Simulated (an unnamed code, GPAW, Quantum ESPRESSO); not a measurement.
# Simulated XPS, UPS and emission spectra of Mg3Sb2, part 5 of 8

Wanted: projected DOS of Mg3Sb2, weighted into photoemission and X-ray emission spectra, at several levels of theory.

unnamed code, Quantum ESPRESSO 7.5 and GPAW 26.7.0; DFT, PBE, plane-wave PAW, default files, scalar-relativistic (the session's first sound run).

So far. Step 6 (The same cell in Quantum ESPRESSO): The run ends at a pressure of 0.87 GPa, with forces up to 0.47 eV/Å.

The database entry behind the starting cell differs from later determinations by our own check (about 0.5 % long), so it need not match the best structure at ambient conditions.

### Step 8. Projected DOS and spectra

Level of this step: DFT, PBE, plane waves, ultrasoft GBRV pseudopotentials, scalar-relativistic (Quantum ESPRESSO).

projwfc.x splits the states by atom and shell, which the spectra need, since each shell has its own cross section.

projwfc.in reads:

```
&projwfc
  prefix = 'pes'
  outdir = './tmp'
  filpdos = 'pes'
  ngauss = 0
  degauss = 0.00735
  DeltaE = 0.05
  Emin = -22.78
  Emax = 19.22
/
```

On the command line:

```sh
> OMP_NUM_THREADS=1 mpirun -n 4 projwfc.x -nk 4 -in projwfc.in > projwfc.out
```

The program printed:

```text
[banner, memory and clock lines left out]
Program PROJWFC v.7.5 starts

          URL

     ./tmp/pes.save/

     IMPORTANT: XC functional enforced from input :
     Exchange-correlation= PBE
                           (   1   4   3   4   0   0   0)
     Any further DFT definition will be discarded
     Please, verify this is what you really want

     G-vector sticks info

     Gaussian broadening (read from input): ngauss,degauss=   0    0.007350

     Calling projwave ....

  Problem Sizes
  natomwfc =           33
  nbnd     =           44
  nkstot   =          131
  npwx     =         3824
  nkb      =           93

     Atomic states used for projection
     (read from pseudopotential files):

     state #   1: atom   1 (Sb ), wfc  1 (l=2 m= 1)
     state #   2: atom   1 (Sb ), wfc  1 (l=2 m= 2)
     state #   3: atom   1 (Sb ), wfc  1 (l=2 m= 3)
     state #   4: atom   1 (Sb ), wfc  1 (l=2 m= 4)
     state #   5: atom   1 (Sb ), wfc  1 (l=2 m= 5)
     state #   6: atom   1 (Sb ), wfc  2 (l=0 m= 1)
     state #   7: atom   1 (Sb ), wfc  3 (l=1 m= 1)
     state #   8: atom   1 (Sb ), wfc  3 (l=1 m= 2)
     state #   9: atom   1 (Sb ), wfc  3 (l=1 m= 3)
     state #  10: atom   2 (Sb ), wfc  1 (l=2 m= 1)
     state #  11: atom   2 (Sb ), wfc  1 (l=2 m= 2)
     state #  12: atom   2 (Sb ), wfc  1 (l=2 m= 3)
     state #  13: atom   2 (Sb ), wfc  1 (l=2 m= 4)
     state #  14: atom   2 (Sb ), wfc  1 (l=2 m= 5)
     state #  15: atom   2 (Sb ), wfc  2 (l=0 m= 1)
     state #  16: atom   2 (Sb ), wfc  3 (l=1 m= 1)
     state #  17: atom   2 (Sb ), wfc  3 (l=1 m= 2)
     state #  18: atom   2 (Sb ), wfc  3 (l=1 m= 3)
     state #  19: atom   3 (Mg ), wfc  1 (l=0 m= 1)
     state #  20: atom   3 (Mg ), wfc  2 (l=1 m= 1)
     state #  21: atom   3 (Mg ), wfc  2 (l=1 m= 2)
     state #  22: atom   3 (Mg ), wfc  2 (l=1 m= 3)
     state #  23: atom   3 (Mg ), wfc  3 (l=0 m= 1)
     state #  24: atom   4 (Mg ), wfc  1 (l=0 m= 1)
     state #  25: atom   4 (Mg ), wfc  2 (l=1 m= 1)
     state #  26: atom   4 (Mg ), wfc  2 (l=1 m= 2)
     state #  27: atom   4 (Mg ), wfc  2 (l=1 m= 3)
     state #  28: atom   4 (Mg ), wfc  3 (l=0 m= 1)
     state #  29: atom   5 (Mg ), wfc  1 (l=0 m= 1)
     state #  30: atom   5 (Mg ), wfc  2 (l=1 m= 1)
     state #  31: atom   5 (Mg ), wfc  2 (l=1 m= 2)
     state #  32: atom   5 (Mg ), wfc  2 (l=1 m= 3)
     state #  33: atom   5 (Mg ), wfc  3 (l=0 m= 1)

 k =   0.0000000000  0.0000000000  0.0000000000
==== e(   1) =   -69.84121 eV ====
     psi = 0.997*[#  19]
    |psi|^2 = 1.000
==== e(   2) =   -69.04037 eV ====
     psi = 0.497*[#  24]+0.497*[#  29]+0.001*[#   7]+0.001*[#  16]
    |psi|^2 = 1.000
==== e(   3) =   -69.03926 eV ====
     psi = 0.499*[#  24]+0.499*[#  29]
    |psi|^2 = 1.000
==== e(   4) =   -36.60394 eV ====
     psi = 1.000*[#  20]
    |psi|^2 = 1.000
==== e(   5) =   -36.59931 eV ====
     psi = 0.500*[#  21]+0.500*[#  22]
    |psi|^2 = 1.000
==== e(   6) =   -36.59931 eV ====
     psi = 0.500*[#  21]+0.500*[#  22]
    |psi|^2 = 1.000
==== e(   7) =   -35.81479 eV ====
     psi = 0.250*[#  26]+0.250*[#  27]+0.250*[#  31]+0.250*[#  32]
    |psi|^2 = 1.000
==== e(   8) =   -35.81479 eV ====
     psi = 0.250*[#  26]+0.250*[#  27]+0.250*[#  31]+0.250*[#  32]
    |psi|^2 = 1.000
==== e(   9) =   -35.81172 eV ====
     psi = 0.500*[#  25]+0.500*[#  30]
    |psi|^2 = 1.000
==== e(  10) =   -35.80909 eV ====
     psi = 0.250*[#  26]+0.250*[#  27]+0.250*[#  31]+0.250*[#  32]
    |psi|^2 = 1.000
==== e(  11) =   -35.80909 eV ====
     psi = 0.250*[#  26]+0.250*[#  27]+0.250*[#  31]+0.250*[#  32]
    |psi|^2 = 1.000
==== e(  12) =   -35.80609 eV ====
     psi = 0.500*[#  25]+0.500*[#  30]
    |psi|^2 = 1.000
==== e(  13) =   -21.04518 eV ====
     psi = 0.133*[#   2]+0.133*[#   3]+0.133*[#  11]+0.133*[#  12]+0.117*[#   4]
          +0.117*[#   5]+0.117*[#  13]+0.117*[#  14]
    |psi|^2 = 1.000
==== e(  14) =   -21.04518 eV ====
     psi = 0.133*[#   2]+0.133*[#   3]+0.133*[#  11]+0.133*[#  12]+0.117*[#   4]
          +0.117*[#   5]+0.117*[#  13]+0.117*[#  14]
    |psi|^2 = 1.000
==== e(  15) =   -21.04479 eV ====
     psi = 0.134*[#   4]+0.134*[#   5]+0.134*[#  13]+0.134*[#  14]+0.116*[#   2]
          +0.116*[#   3]+0.116*[#  11]+0.116*[#  12]
    |psi|^2 = 1.000
==== e(  16) =   -21.04479 eV ====
     psi = 0.134*[#   4]+0.134*[#   5]+0.134*[#  13]+0.134*[#  14]+0.116*[#   2]
          +0.116*[#   3]+0.116*[#  11]+0.116*[#  12]
    |psi|^2 = 1.000
[...]
psi = 0.500*[#   1]+0.500*[#  10]
[...]
psi = 0.499*[#   1]+0.499*[#  10]
[...]
psi = 0.133*[#   4]+0.133*[#   5]+0.133*[#  13]+0.133*[#  14]+0.117*[#   2]
          +0.117*[#   3]+0.117*[#  11]+0.117*[#  12]
[...]
psi = 0.133*[#   4]+0.133*[#   5]+0.133*[#  13]+0.133*[#  14]+0.117*[#   2]
          +0.117*[#   3]+0.117*[#  11]+0.117*[#  12]
[...]
psi = 0.134*[#   2]+0.134*[#   3]+0.134*[#  11]+0.134*[#  12]+0.116*[#   4]
          +0.116*[#   5]+0.116*[#  13]+0.116*[#  14]
[...]
psi = 0.134*[#   2]+0.134*[#   3]+0.134*[#  11]+0.134*[#  12]+0.116*[#   4]
          +0.116*[#   5]+0.116*[#  13]+0.116*[#  14]
[...]
psi = 0.259*[#   6]+0.259*[#  15]+0.161*[#  28]+0.161*[#  33]+0.155*[#  23]
          +0.001*[#  24]+0.001*[#  29]
[...]
psi = 0.419*[#   6]+0.419*[#  15]+0.073*[#  28]+0.073*[#  33]+0.003*[#   7]
          +0.003*[#  16]
[...]
psi = 0.292*[#   7]+0.292*[#  16]+0.218*[#  23]+0.087*[#  28]+0.087*[#  33]
          +0.003*[#   6]+0.003*[#  15]
[...]
psi = 0.232*[#   8]+0.232*[#   9]+0.232*[#  17]+0.232*[#  18]
[...]
psi = 0.232*[#   8]+0.232*[#   9]+0.232*[#  17]+0.232*[#  18]
[...]
psi = 0.240*[#   8]+0.240*[#   9]+0.240*[#  17]+0.240*[#  18]
[...]
psi = 0.240*[#   8]+0.240*[#   9]+0.240*[#  17]+0.240*[#  18]
[...]
psi = 0.470*[#   7]+0.470*[#  16]+0.006*[#  28]+0.006*[#  33]
[...]
psi = 0.290*[#  23]+0.227*[#   6]+0.227*[#  15]+0.115*[#  28]+0.115*[#  33]

[...]
psi = 0.350*[#  28]+0.350*[#  33]+0.073*[#   6]+0.073*[#  15]+0.010*[#   7]
          +0.010*[#  16]
[...]
psi = 0.003*[#   8]+0.003*[#   9]+0.003*[#  17]+0.003*[#  18]
[...]
psi = 0.003*[#   8]+0.003*[#   9]+0.003*[#  17]+0.003*[#  18]
[...]
psi = 0.027*[#   7]+0.027*[#  16]+0.012*[#  23]+0.006*[#  28]+0.006*[#  33]

[...]
+0.003*[#   6]+0.003*[#  15]+0.001*[#   8]+0.001*[#   9]+0.001*[#  17]
[...]
+0.003*[#   6]+0.003*[#  15]+0.002*[#   8]+0.002*[#   9]+0.002*[#  17]
[...]
+0.002*[#   6]+0.002*[#  15]+0.001*[#   8]+0.001*[#   9]+0.001*[#  17]
[...]
k =   0.0000000000  0.0962250449  0.1581308669
[...]
psi = 0.997*[#  19]
[...]
psi = 1.000*[#  20]
[...]
+0.124*[#   5]+0.124*[#  13]+0.124*[#  14]+0.002*[#   1]+0.002*[#  10]

[...]
+0.124*[#   3]+0.124*[#  11]+0.124*[#  12]+0.002*[#   1]+0.002*[#  10]

[...]
+0.008*[#  33]+0.003*[#  23]+0.003*[#   7]+0.003*[#  16]
[...]
k =   0.0000000000  0.0962250449  0.2371963004
[...]
k =   0.0000000000  0.0962250449 -0.3162617338
[...]
+0.007*[#   8]+0.007*[#   9]+0.007*[#  17]+0.007*[#  18]
[...]
k =   0.0000000000  0.1924500897  0.0000000000
[...]
+0.007*[#  17]+0.007*[#  18]+0.004*[#   6]+0.004*[#  15]
[...]
+0.002*[#   8]+0.002*[#   9]+0.002*[#  17]+0.002*[#  18]
[...]
+0.002*[#   8]+0.002*[#   9]+0.002*[#  17]+0.002*[#  18]
[...]
k =   0.0000000000  0.1924500897  0.0790654335
[...]
+0.002*[#   6]+0.002*[#  15]
[...]
k =   0.0000000000  0.1924500897  0.1581308669
[...]
psi = 1.000*[#  20]
[...]
+0.002*[#   7]+0.002*[#  16]
[...]
+0.005*[#   7]+0.005*[#  16]
[...]
+0.082*[#  18]+0.003*[#  23]+0.002*[#   6]+0.002*[#  15]
[...]
+0.015*[#  18]+0.006*[#   6]+0.006*[#  15]+0.002*[#  23]
[...]
+0.002*[#   8]+0.002*[#   9]+0.002*[#  17]+0.002*[#  18]
[...]
k =   0.0000000000  0.1924500897  0.2371963004
[...]
psi = 0.998*[#  19]
[...]
psi = 1.000*[#  20]
[...]
+0.123*[#   5]+0.123*[#  13]+0.123*[#  14]
[...]
+0.003*[#   7]+0.003*[#  16]
[...]
+0.006*[#   7]+0.006*[#  16]
[...]
psi = 0.228*[#   8]+0.228*[#   9]+0.228*[#  17]+0.228*[#  18]
[...]
+0.133*[#  18]+0.014*[#  23]+0.012*[#  28]+0.012*[#  33]
[...]
psi = 0.232*[#   8]+0.232*[#   9]+0.232*[#  17]+0.232*[#  18]
[...]
+0.025*[#   6]+0.025*[#  15]
[...]
psi = 0.013*[#   8]+0.013*[#   9]+0.013*[#  17]+0.013*[#  18]
[...]
psi = 0.005*[#   8]+0.005*[#   9]+0.005*[#  17]+0.005*[#  18]
[...]
+0.010*[#   6]+0.010*[#  15]
[...]
psi = 0.008*[#   8]+0.008*[#   9]+0.008*[#  17]+0.008*[#  18]
[...]
+0.005*[#   7]+0.005*[#  16]+0.001*[#  28]+0.001*[#  33]
[...]
k =   0.0000000000  0.1924500897 -0.3162617338
[...]
psi = 0.998*[#  19]
[...]
psi = 0.498*[#  24]+0.498*[#  29]+0.001*[#   7]+0.001*[#  16]
[...]
==== e(
[... cut ...]
13]+0.129*[#  14]+0.121*[#   2]
          +0.121*[#   3]+0.121*[#  11]+0.121*[#  12]
[...]
+0.029*[#  16]+0.021*[#  28]+0.021*[#  33]+0.011*[#  23]
[...]
+0.013*[#   9]+0.013*[#  17]+0.013*[#  18]
[...]
+0.024*[#  17]+0.024*[#  18]+0.003*[#   7]+0.003*[#  16]
[...]
+0.003*[#   9]+0.003*[#  17]+0.003*[#  18]+0.002*[#  23]
[...]
k =  -0.0833333333  0.5292377468 -0.1581308669
[...]
psi = 0.998*[#  19]
[...]
psi = 0.498*[#  24]+0.498*[#  29]
[...]
psi = 0.498*[#  24]+0.498*[#  29]
[...]
psi = 1.000*[#  20]
[...]
psi = 0.500*[#  21]+0.500*[#  22]
[...]
psi = 0.500*[#  21]+0.500*[#  22]
[...]
psi = 0.250*[#  26]+0.250*[#  27]+0.250*[#  31]+0.250*[#  32]
[...]
+0.105*[#   5]+0.105*[#  13]+0.105*[#  14]
[...]
+0.110*[#   3]+0.110*[#  11]+0.110*[#  12]
[...]
+0.119*[#   3]+0.119*[#  11]+0.119*[#  12]
[...]
+0.011*[#  28]+0.011*[#  33]+0.006*[#   7]+0.006*[#  16]
[...]
+0.019*[#  18]+0.003*[#  23]+0.001*[#   7]+0.001*[#  16]
[...]
+0.015*[#  18]+0.014*[#  23]+0.012*[#   7]+0.012*[#  16]
[...]
+0.005*[#  16]+0.005*[#  23]+0.002*[#  28]+0.002*[#  33]
[...]
+0.011*[#  18]+0.006*[#   7]+0.006*[#  16]+0.005*[#  23]
[...]
+0.011*[#  18]+0.007*[#   7]+0.007*[#  16]+0.004*[#  23]
[...]
k =  -0.0833333333  0.5292377468 -0.2371963004
[...]
psi = 0.998*[#  19]
[...]
psi = 0.498*[#  24]+0.498*[#  29]
[...]
psi = 0.498*[#  24]+0.498*[#  29]
[...]
psi = 1.000*[#  20]
[...]
psi = 0.500*[#  21]+0.500*[#  22]
[...]
psi = 0.500*[#  21]+0.500*[#  22]
[...]
psi = 0.250*[#  26]+0.250*[#  27]+0.250*[#  31]+0.250*[#  32]
[...]
+0.107*[#   5]+0.107*[#  13]+0.107*[#  14]
[...]
+0.117*[#   3]+0.117*[#  11]+0.117*[#  12]
[...]
+0.003*[#   7]+0.003*[#  16]
[...]
+0.003*[#  15]
[...]
+0.124*[#  16]+0.086*[#  23]+0.034*[#  28]+0.034*[#  33]+0.017*[#   6]
          +0.017*[#  15]
    |psi|^2 = 0.936
==== e(  28) =     5.31922 eV ====
     psi = 0.175*[#   8]+0.175*[#   9]+0.175*[#  17]+0.175*[#  18]+0.090*[#   7]
          +0.090*[#  16]+0.013*[#  23]+0.005*[#  28]+0.005*[#  33]+0.002*[#   6]
          +0.002*[#  15]
    |psi|^2 = 0.908
==== e(  29) =     5.37688 eV ====
     psi = 0.154*[#   7]+0.154*[#  16]+0.130*[#   8]+0.130*[#   9]+0.130*[#  17]
          +0.130*[#  18]+0.024*[#  28]+0.024*[#  33]+0.014*[#  23]+0.009*[#   6]
          +0.009*[#  15]
    |psi|^2 = 0.908
==== e(  30) =     6.08925 eV ====
     psi = 0.293*[#   7]+0.293*[#  16]+0.082*[#   8]+0.082*[#   9]+0.082*[#  17]
          +0.082*[#  18]+0.007*[#  23]+0.002*[#   6]+0.002*[#  15]+0.001*[#  28]
          +0.001*[#  33]
    |psi|^2 = 0.926
==== e(  31) =     7.95883 eV ====
     psi = 0.358*[#  23]+0.118*[#  28]+0.118*[#  33]+0.047*[#   7]+0.047*[#  16]
          +0.029*[#   6]+0.029*[#  15]+0.026*[#   8]+0.026*[#   9]+0.026*[#  17]
          +0.026*[#  18]
    |psi|^2 = 0.854
==== e(  32) =     8.72743 eV ====
     psi = 0.053*[#  23]+0.010*[#   8]+0.010*[#   9]+0.010*[#  17]+0.010*[#  18]
          +0.007*[#   6]+0.007*[#  15]+0.002*[#  28]+0.002*[#  33]
    |psi|^2 = 0.110
==== e(  33) =     9.26084 eV ====
     psi = 0.203*[#  28]+0.203*[#  33]+0.031*[#   8]+0.031*[#   9]+0.031*[#  17]
          +0.031*[#  18]+0.023*[#   7]+0.023*[#  16]+0.017*[#  23]+0.001*[#   6]
          +0.001*[#  15]
    |psi|^2 = 0.597
==== e(  34) =    10.19963 eV ====
     psi = 0.022*[#   7]+0.022*[#  16]+0.008*[#  23]+0.006*[#  28]+0.006*[#  33]
          +0.002*[#   8]+0.002*[#   9]+0.002*[#  17]+0.002*[#  18]+0.002*[#   6]
          +0.002*[#  15]
    |psi|^2 = 0.073
==== e(  35) =    10.70825 eV ====
     psi = 0.026*[#  23]+0.026*[#  28]+0.026*[#  33]+0.016*[#   8]+0.016*[#   9]
          +0.016*[#  17]+0.016*[#  18]+0.010*[#   7]+0.010*[#  16]+0.004*[#   6]
          +
```

Hardware: 4 MPI ranks of Intel Xeon Platinum 8375C at 2.90GHz (Ice Lake), shared host.

Numbers from this step:

```yaml
gap_from_the_dos_mesh: 0.224 eV
share_of_occupied_states_in_no_projected_shell: 0.0216 of the occupied states in the window
```

(Continued in part 6 of 8.)

[Logs are printed without paths, hosts, clocks, repeated set-up lines and the standing remarks that a program may print on its own settings, such as how far it seeks lower states.]

[Hosts, paths, dates, database ids (printed as entryN), source tags and the programs' standing remarks are cut or masked in the printed files.]

[Maps of the electrostatic potential energy from the unnamed code leave out the sawtooth potential of an applied field or a dipole correction, so their vacuum need not be flat; work functions include it.]

[Peak lists hold at most the 14 tallest peaks of each spectrum; further lines can be left out.]
